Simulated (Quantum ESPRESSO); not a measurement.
# E(M) of CeMg2Si2

Aim: the energy of CeMg2Si2 as a function of the total spin moment of its primitive cell.

Calculated with Quantum ESPRESSO 7.5; PBE; plane waves with SSSP 1.3 efficiency PBE potentials, no spin-orbit coupling.

### Step 1. The structure

The structure is tetragonal, space group P4/mmm (No. 123). Conventional cell: a = 4.250 Å, b = 4.250 Å, c = 5.765 Å, α = 90.00°, β = 90.00°, γ = 90.00°. Ce has 8 Si at 3.31 Å and 8 Mg at 3.58 Å nearest. Mg has 4 Si at 2.60 Å and 4 Mg at 3.01 Å and 4 Ce at 3.58 Å nearest. Nearest to Si lie 4 Mg at 2.60 Å and 2 Si at 2.77 to 3.00 Å and 4 Ce at 3.31 Å. Farther neighbours are not listed.

Coordinates:

```cif
data_structure
_symmetry_space_group_name_H-M 'P 1'
_symmetry_Int_Tables_number 1
_cell_length_a 4.2500
_cell_length_b 4.2500
_cell_length_c 5.7650
_cell_angle_alpha 90.000
_cell_angle_beta 90.000
_cell_angle_gamma 90.000
_cell_volume 104.13
loop_
_atom_site_label
_atom_site_type_symbol
_atom_site_fract_x
_atom_site_fract_y
_atom_site_fract_z
_atom_site_occupancy
Ce1 Ce 0.00000 0.00000 0.00000 1
Mg2 Mg 0.00000 0.50000 0.50000 1
Mg3 Mg 0.50000 0.00000 0.50000 1
Si4 Si 0.50000 0.50000 0.24000 1
Si5 Si 0.50000 0.50000 0.76000 1
```

The cell comes from the Crystallography Open Database.

### Step 2. No moment imposed

ASE passes magmoms on as starting_magnetization. pw.x reads values of 1 or more as Bohr magnetons; where all are smaller, it reads them as fractions of the valence charge.

File pw.py:

```python
from ase import Atoms
from ase.calculators.espresso import Espresso, EspressoProfile

atoms = Atoms(['Ce', 'Mg', 'Mg', 'Si', 'Si'],
    cell=[[4.25, 0.0, 0.0],
         [0.0, 4.25, 0.0],
         [0.0, 0.0, 5.765]],
    scaled_positions=[[0.0, 0.0, 0.0],
         [0.0, 0.5, 0.5],
         [0.5, 0.0, 0.5],
         [0.5, 0.5, 0.24],
         [0.5, 0.5, 0.76]],
    pbc=True,
    magmoms=[1.0, 0.0, 0.0, 0.0, 0.0])
input_data = {
    'control': {'calculation': 'scf', 'prefix': 'pwscf', 'outdir': './tmp', 'disk_io': 'nowf'},
    'system': {'ecutwfc': 50.0, 'ecutrho': 400.0, 'nbnd': 21, 'occupations': 'smearing', 'smearing': 'fd', 'degauss': 0.00999582, 'nspin': 2},
    'electrons': {'conv_thr': 1e-08, 'electron_maxstep': 150, 'mixing_beta': 0.3},
}
atoms.calc = Espresso(
    profile=EspressoProfile(command='mpirun -n 2 pw.x -nk 2', pseudo_dir='pseudo'),
    pseudopotentials={'Mg': 'Mg.pbe-n-kjpaw_psl.0.3.0.UPF', 'Ce': 'Ce.paw.z_12.atompaw.wentzcovitch.v1.2.upf', 'Si': 'Si.pbe-n-rrkjus_psl.1.0.0.UPF'},
    input_data=input_data,
    kpts=(6, 6, 6),
    koffset=(0, 0, 0))
atoms.get_potential_energy()
energy = atoms.calc.results['free_energy']
print(f'free energy: {energy:.6f} eV')
print('site moments (muB):', atoms.get_magnetic_moments().round(3))
```

Started as:

```
OMP_NUM_THREADS=1 python3 pw.py > pw.log
```

Output:

```text
free energy: -7785.597295 eV
site moments (muB): [ 0.674 -0.002 -0.002 -0.01  -0.01 ]

--- espresso.pwo ---
Program PWSCF v.7.5 starts

Warning: card &CELL ignored
Warning: card &FCP ignored
Warning: card &RISM ignored

     file Ce.paw.z_12.atompaw.wentzcovitch.v1.2.upf: wavefunction(s)  6S 0P 5D 0D 4F 0F renormalized
     file Mg.pbe-n-kjpaw_psl.0.3.0.UPF: wavefunction(s)  3S renormalized
     Message from routine setup:
     using ibrav=0 with symmetry is DISCOURAGED, use correct ibrav instead

     K-points division:     npool     =       2
     Subspace diagonalization in iterative solution of the eigenvalue problem:

     G-vector sticks info
     --------------------
     sticks:   dense  smooth     PW     G-vecs:    dense   smooth      PW
     Sum        2061    1033    293                94921    33625    5391

     Using Slab Decomposition

     bravais-lattice index     =            0
     lattice parameter (alat)  =       8.0313  a.u.
     unit-cell volume          =     702.7062 (a.u.)^3
     number of atoms/cell      =            5
     number of atomic types    =            3
     number of electrons       =        24.00
     number of Kohn-Sham states=           21
     kinetic-energy cutoff     =      50.0000  Ry
     charge density cutoff     =     400.0000  Ry
     scf convergence threshold =      1.0E-08
     mixing beta               =       0.3000
     number of iterations used =            8  plain     mixing
     Exchange-correlation= PBE
                           (   1   4   3   4   0   0   0)

     celldm(1)=   8.031336  celldm(2)=   0.000000  celldm(3)=   0.000000
     celldm(4)=   0.000000  celldm(5)=   0.000000  celldm(6)=   0.000000

     crystal axes: (cart. coord. in units of alat)
               a(1) = (   1.000000   0.000000   0.000000 )
               a(2) = (   0.000000   1.000000   0.000000 )
               a(3) = (   0.000000   0.000000   1.356471 )

     reciprocal axes: (cart. coord. in units 2 pi/alat)
               b(1) = (  1.000000  0.000000  0.000000 )
               b(2) = (  0.000000  1.000000  0.000000 )
               b(3) = (  0.000000  0.000000  0.737207 )

     PseudoPot. # 1 for Ce read from file:
     Ce.paw.z_12.atompaw.wentzcovitch.v1.2.upf
     Pseudo is Projector augmented-wave + core cor, Zval = 12.0
     Generated using ATOMPAW code
     Shape of augmentation charge: BESSEL
     Using radial grid of 1102 points,  8 beta functions with:
                l(1) =   0
                l(2) =   0
                l(3) =   1
                l(4) =   1
                l(5) =   2
                l(6) =   2
                l(7) =   3
                l(8) =   3
     Q(r) pseudized with 0 coefficients

     PseudoPot. # 2 for Mg read from file:
     Mg.pbe-n-kjpaw_psl.0.3.0.UPF
     Pseudo is Projector augmented-wave + core cor, Zval =  2.0
     Generated using "atomic" code by A. Dal Corso  v.5.0.99 svn rev. 10869
     Shape of augmentation charge: PSQ
     Using radial grid of 1129 points,  4 beta functions with:
                l(1) =   0
                l(2) =   0
                l(3) =   1
                l(4) =   1
     Q(r) pseudized with 0 coefficients

     PseudoPot. # 3 for Si read from file:
     Si.pbe-n-rrkjus_psl.1.0.0.UPF
     Pseudo is Ultrasoft + core correction, Zval =  4.0
     Generated using "atomic" code by A. Dal Corso  v.5.1
     Using radial grid of 1141 points,  6 beta functions with:
                l(1) =   0
                l(2) =   0
                l(3) =   1
                l(4) =   1
                l(5) =   2
                l(6) =   2
     Q(r) pseudized with 0 coefficients

     atomic species   valence    mass     pseudopotential
     Ce               12.00   140.11600     Ce( 1.00)
     Mg                2.00    24.30500     Mg( 1.00)
     Si                4.00    28.08500     Si( 1.00)

     Starting magnetic structure
     atomic species   magnetization
     Ce              0.083
     Mg              0.000
     Si              0.000

     16 Sym. Ops., with inversion, found

   Cartesian axes

     site n.     atom                  positions (alat units)
         1        Ce     tau(   1) = (   0.0000000   0.0000000   0.0000000  )
         2        Mg     tau(   2) = (   0.0000000   0.5000000   0.6782353  )
         3        Mg     tau(   3) = (   0.5000000   0.0000000   0.6782353  )
         4        Si     tau(   4) = (   0.5000000   0.5000000   0.3255529  )
         5        Si     tau(   5) = (   0.5000000   0.5000000   1.0309176  )

     number of k points=    40  Fermi-Dirac smearing, width (Ry)=  0.0100
                       cart. coord. in units 2pi/alat
        k(    1) = (   0.0000000   0.0000000   0.0000000), wk =   0.0046296
        k(    2) = (   0.0000000   0.0000000   0.1228679), wk =   0.0092593
        k(    3) = (   0.0000000   0.0000000   0.2457358), wk =   0.0092593
        k(    4) = (   0.0000000   0.0000000  -0.3686036), wk =   0.0046296
        k(    5) = (   0.0000000   0.1666667   0.0000000), wk =   0.0185185
        [... 35 further k-points ...]

     Dense  grid:    94921 G-vectors     FFT dimensions: (  54,  54,  72)

     Smooth grid:    33625 G-vectors     FFT dimensions: (  40,  40,  50)

     Generating pointlists ...
     new r_m :   0.3211 (alat units)  2.5789 (a.u.) for type    1
     new r_m :   0.2524 (alat units)  2.0271 (a.u.) for type    2
     new r_m :   0.2524 (alat units)  2.0271 (a.u.) for type    3

     Initial potential from superposition of free atoms

     starting charge      23.9900, renormalised to      24.0000
     Starting wfcs are   48 randomized atomic wfcs
     Checking if some PAW data can be deallocated...

     Self-consistent Calculation

     iteration #  1     ecut=    50.00 Ry     beta= 0.30
     Davidson diagonalization with overlap
     ethr =  1.00E-02,  avg # of iterations =  2.2

     total energy              =    -572.05087472 Ry
     estimated scf accuracy    <       0.37073928 Ry

     total magnetization       =     1.56 Bohr mag/cell
     absolute magnetization    =     1.63 Bohr mag/cell

     iteration #  2     ecut=    50.00 Ry     beta= 0.30
     Davidson diagonalization with overlap
     ethr =  1.54E-03,  avg # of iterations =  5.9

     total energy              =    -572.22847144 Ry
     estimated scf accuracy    <       1.19679751 Ry

     total magnetization       =     0.08 Bohr mag/cell
     absolute magnetization    =     0.15 Bohr mag/cell

     iteration #  3     ecut=    50.00 Ry     beta= 0.30
     Davidson diagonalization with overlap
     ethr =  1.54E-03,  avg # of iterations =  1.1

     total energy              =    -572.08934751 Ry
     estimated scf accuracy    <       0.51288375 Ry

     total magnetization       =     0.20 Bohr mag/cell
     absolute magnetization    =     0.29 Bohr mag/cell

     [... further iterations left out ...]

     iteration # 21     ecut=    50.00 Ry     beta= 0.30
     Davidson diagonalization with overlap
     ethr =  1.23E-10,  avg # of iterations =  3.9

     negative rho (up, down):  0.000E+00 7.458E-05

     total energy              =    -572.23089665 Ry
     estimated scf accuracy    <       0.00000001 Ry

     total magnetization       =     0.69 Bohr mag/cell
     absolute magnetization    =     0.77 Bohr mag/cell

     iteration # 22     ecut=    50.00 Ry     beta= 0.30
     Davidson diagonalization with overlap
     c_bands:  2 eigenvalues not converged
     ethr =  6.03E-11,  avg # of iterations =  4.4

     negative rho (up, down):  0.000E+00 7.583E-05

     total energy              =    -572.23089668 Ry
     estimated scf accuracy    <       0.00000003 Ry

     total magnetization       =     0.69 Bohr mag/cell
     absolute magnetization    =     0.77 Bohr mag/cell

     iteration # 23     ecut=    50.00 Ry     beta= 0.30
     Davidson diagonalization with overlap
     ethr =  6.03E-11,  avg # of iterations =  2.8

     negative rho (up, down):  0.000E+00 7.623E-05

     total energy              =    -572.23089669 Ry
     estimated scf accuracy    <       0.00000002 Ry

     total magnetization       =     0.69 Bohr mag/cell
     absolute magnetization    =     0.77 Bohr mag/cell

     iteration # 24     ecut=    50.00 Ry     beta= 0.30
     Davidson diagonalization with overlap
     ethr =  6.03E-11,  avg # of iterations =  1.9

     negative rho (up, down):  0.000E+00 7.639E-05

     Magnetic moment per site  (integrated on atomic sphere of radius R)
     atom   1 (R=0.321)  charge=  9.6548  magn=  0.6742
     atom   2 (R=0.252)  charge=  0.6622  magn= -0.0017
     atom   3 (R=0.252)  charge=  0.6622  magn= -0.0017
     atom   4 (R=0.252)  charge=  2.2786  magn= -0.0096
     atom   5 (R=0.252)  charge=  2.2786  magn= -0.0096

     End of self-consistent calculation

     [... lines left out ...]
     the Fermi energy is     8.2217 ev

!    total energy              =    -572.23089670 Ry
     estimated scf accuracy    <          4.0E-10 Ry
     smearing contrib. (-TS)   =      -0.02895615 Ry
     internal energy E=F+TS    =    -572.20194054 Ry

     The total energy is F=E-TS. E is the sum of the following terms:
     one-electron contribution =     -10.27461991 Ry
     hartree contribution      =      17.36815937 Ry
     xc contribution           =     -29.38287778 Ry
     ewald contribution        =     -82.40116758 Ry
     one-center paw contrib.   =    -467.51143465 Ry

     total magnetization       =     0.69 Bohr mag/cell
     absolute magnetization    =     0.77 Bohr mag/cell

     convergence has been achieved in  24 iterations

=------------------------------------------------------------------------------=
   JOB DONE.
=------------------------------------------------------------------------------=
```

Wall time 3.3 min (2 MPI ranks of Arm Neoverse V2, shared host); peak memory 1.3 GiB.

Spin moment in the atom's sphere by atom:

```csv
atom,spin moment in the atom's sphere (μB)
Ce1,0.674
Mg2,-0.002
Mg3,-0.002
Si4,-0.010
Si5,-0.010
```

Read from the output:

| Quantity | Value |
| --- | --- |
| smearing term TS | 0.3940 eV |
| magnetization | 0.695 μB |
| absolute magnetization | 0.769 μB |
| final state | ferromagnetic |

### Step 3. Moment fixed at 0 μB

The two spin channels are filled to separate Fermi energies, so that the total moment meets the target. Half of the up one less the down one is the slope dE/dM.

pw.py, as its differences from that of step 2:

```diff
@@ -13,6 +13,6 @@
     pbc=True,
-    magmoms=[1.0, 0.0, 0.0, 0.0, 0.0])
+    magmoms=[0.05, 0.0, 0.0, 0.0, 0.0])
 input_data = {
     'control': {'calculation': 'scf', 'prefix': 'pwscf', 'outdir': './tmp', 'disk_io': 'nowf'},
-    'system': {'ecutwfc': 50.0, 'ecutrho': 400.0, 'nbnd': 21, 'occupations': 'smearing', 'smearing': 'fd', 'degauss': 0.00999582, 'nspin': 2},
+    'system': {'ecutwfc': 50.0, 'ecutrho': 400.0, 'nbnd': 21, 'occupations': 'smearing', 'smearing': 'fd', 'degauss': 0.00999582, 'nspin': 2, 'tot_magnetization': 0.0},
     'electrons': {'conv_thr': 1e-08, 'electron_maxstep': 150, 'mixing_beta': 0.3},
```

File espresso.pwi:

```
&CONTROL
   calculation      = 'scf'
   outdir           = './tmp'
   prefix           = 'pwscf'
   disk_io          = 'nowf'
   pseudo_dir       = 'pseudo'
/
&SYSTEM
   nbnd             = 21
   tot_magnetization = 0.0
   ecutwfc          = 50.0
   ecutrho          = 400.0
   occupations      = 'smearing'
   degauss          = 0.00999582
   smearing         = 'fd'
   nspin            = 2
   starting_magnetization(1) = 0.05
   starting_magnetization(2) = 0.0
   starting_magnetization(3) = 0.0
   ntyp             = 3
   nat              = 5
   ibrav            = 0
/
&ELECTRONS
   electron_maxstep = 150
   conv_thr         = 1e-08
   mixing_beta      = 0.3
/
&IONS
/
&CELL
/
&FCP
/
&RISM
/
ATOMIC_SPECIES
Ce  140.116 Ce.paw.z_12.atompaw.wentzcovitch.v1.2.upf
Mg  24.305 Mg.pbe-n-kjpaw_psl.0.3.0.UPF
Si  28.085 Si.pbe-n-rrkjus_psl.1.0.0.UPF

K_POINTS automatic
6 6 6  0 0 0

CELL_PARAMETERS angstrom
4.25000000000000 0.00000000000000 0.00000000000000
0.00000000000000 4.25000000000000 0.00000000000000
0.00000000000000 0.00000000000000 5.76500000000000

ATOMIC_POSITIONS angstrom
Ce  0.0000000000 0.0000000000 0.0000000000  
Mg  0.0000000000 2.1250000000 2.8825000000  
Mg  2.1250000000 0.0000000000 2.8825000000  
Si  2.1250000000 2.1250000000 1.3836000000  
Si  2.1250000000 2.1250000000 4.3814000000
```

Started as:

```
OMP_NUM_THREADS=1 python3 pw.py > pw.log
```

Output:

```text
     [... lines left out ...]
free energy: -7785.586019 eV
site moments (muB): [ 0. -0. -0. -0. -0.]
--- espresso.pwo ---
Program PWSCF v.7.5 starts
     [... lines left out ...]
     number of atoms/cell      =            5
     [... lines left out ...]
     number of electrons       =        24.00 (up:  12.00, down:  12.00)
     number of Kohn-Sham states=           21
     kinetic-energy cutoff     =      50.0000  Ry
     charge density cutoff     =     400.0000  Ry
     scf convergence threshold =      1.0E-08
     [... lines left out ...]
     16 Sym. Ops., with inversion, found
     [... lines left out ...]
     number of k points=    40  Fermi-Dirac smearing, width (Ry)=  0.0100
     [... lines left out ...]
     iteration # 19     ecut=    50.00 Ry     beta= 0.30
     [... lines left out ...]
     Magnetic moment per site  (integrated on atomic sphere of radius R)
     atom   1 (R=0.321)  charge=  9.6510  magn=  0.0003
     atom   2 (R=0.252)  charge=  0.6620  magn= -0.0000
     atom   3 (R=0.252)  charge=  0.6620  magn= -0.0000
     atom   4 (R=0.252)  charge=  2.2781  magn= -0.0001
     atom   5 (R=0.252)  charge=  2.2781  magn= -0.0001
     [... lines left out ...]
     the spin up/dw Fermi energies are     8.2235    8.2237 ev
!    total energy              =    -572.23006796 Ry
     estimated scf accuracy    <          5.0E-09 Ry
     smearing contrib. (-TS)   =      -0.03040187 Ry
     [... lines left out ...]
     total magnetization       =    -0.00 Bohr mag/cell
     absolute magnetization    =     0.00 Bohr mag/cell
     convergence has been achieved in  19 iterations
```

It took 2.7 min on 2 MPI ranks; peak memory 1.3 GiB.

Numbers from this step:

```yaml
magnetization: 0 μB
absolute_magnetization: 0 μB
half_the_difference_of_the_two_fermi_energies: -0.1 meV
largest_moment: 0 μB
```

### Step 4. Moment fixed at 0.162 μB

pw.py, as its differences from that of step 3:

```diff
@@ -13,6 +13,6 @@
     pbc=True,
-    magmoms=[0.05, 0.0, 0.0, 0.0, 0.0])
+    magmoms=[0.162, 0.0, 0.0, 0.0, 0.0])
 input_data = {
     'control': {'calculation': 'scf', 'prefix': 'pwscf', 'outdir': './tmp', 'disk_io': 'nowf'},
-    'system': {'ecutwfc': 50.0, 'ecutrho': 400.0, 'nbnd': 21, 'occupations': 'smearing', 'smearing': 'fd', 'degauss': 0.00999582, 'nspin': 2, 'tot_magnetization': 0.0},
+    'system': {'ecutwfc': 50.0, 'ecutrho': 400.0, 'nbnd': 21, 'occupations': 'smearing', 'smearing': 'fd', 'degauss': 0.00999582, 'nspin': 2, 'tot_magnetization': 0.162},
     'electrons': {'conv_thr': 1e-08, 'electron_maxstep': 150, 'mixing_beta': 0.3},
```

Started as:

```
OMP_NUM_THREADS=1 python3 pw.py > pw.log
```

Output:

```text
     [... lines left out ...]
free energy: -7785.587334 eV
site moments (muB): [ 0.193 -0.002 -0.002 -0.008 -0.008]
--- espresso.pwo ---
Program PWSCF v.7.5 starts
     [... lines left out ...]
     number of atoms/cell      =            5
     [... lines left out ...]
     number of electrons       =        24.00 (up:  12.08, down:  11.92)
     number of Kohn-Sham states=           21
     kinetic-energy cutoff     =      50.0000  Ry
     charge density cutoff     =     400.0000  Ry
     scf convergence threshold =      1.0E-08
     [... lines left out ...]
     16 Sym. Ops., with inversion, found
     [... lines left out ...]
     number of k points=    40  Fermi-Dirac smearing, width (Ry)=  0.0100
     [... lines left out ...]
     iteration # 19     ecut=    50.00 Ry     beta= 0.30
     [... lines left out ...]
     Magnetic moment per site  (integrated on atomic sphere of radius R)
     atom   1 (R=0.321)  charge=  9.6512  magn=  0.1927
     atom   2 (R=0.252)  charge=  0.6620  magn= -0.0016
     atom   3 (R=0.252)  charge=  0.6620  magn= -0.0016
     atom   4 (R=0.252)  charge=  2.2781  magn= -0.0078
     atom   5 (R=0.252)  charge=  2.2781  magn= -0.0078
     [... lines left out ...]
     the spin up/dw Fermi energies are     8.2078    8.2393 ev
!    total energy              =    -572.23016457 Ry
     estimated scf accuracy    <          5.1E-09 Ry
     smearing contrib. (-TS)   =      -0.03024463 Ry
     [... lines left out ...]
     total magnetization       =     0.16 Bohr mag/cell
     absolute magnetization    =     0.23 Bohr mag/cell
     convergence has been achieved in  19 iterations
```

It took 2.7 min on 2 MPI ranks; peak memory 1.3 GiB; 5.4 min of CPU time.

Spin moment in the atom's sphere by atom:

```csv
atom,spin moment in the atom's sphere (μB)
Ce1,0.193
Mg2,-0.002
Mg3,-0.002
Si4,-0.008
Si5,-0.008
```

This step gave:

```yaml
magnetization: 0.162 μB
absolute_magnetization: 0.233 μB
half_the_difference_of_the_two_fermi_energies: -15.8 meV
```

[end of part 1 of 2]

[Logs and program files are shortened in this print: banners, set-up blocks, solver, clock and traceback lines can be left out without a mark of their own.]

[Logs are printed without paths, hosts, clocks, repeated set-up lines and the standing remarks that a program may print on its own settings, such as how far it seeks lower states.]

[Hosts, paths, dates, database ids (printed as entryN), source tags and the programs' standing remarks are cut or masked in the printed files.]

[Where a cell is said to come from a database of computed structures, the database is the Materials Project.]
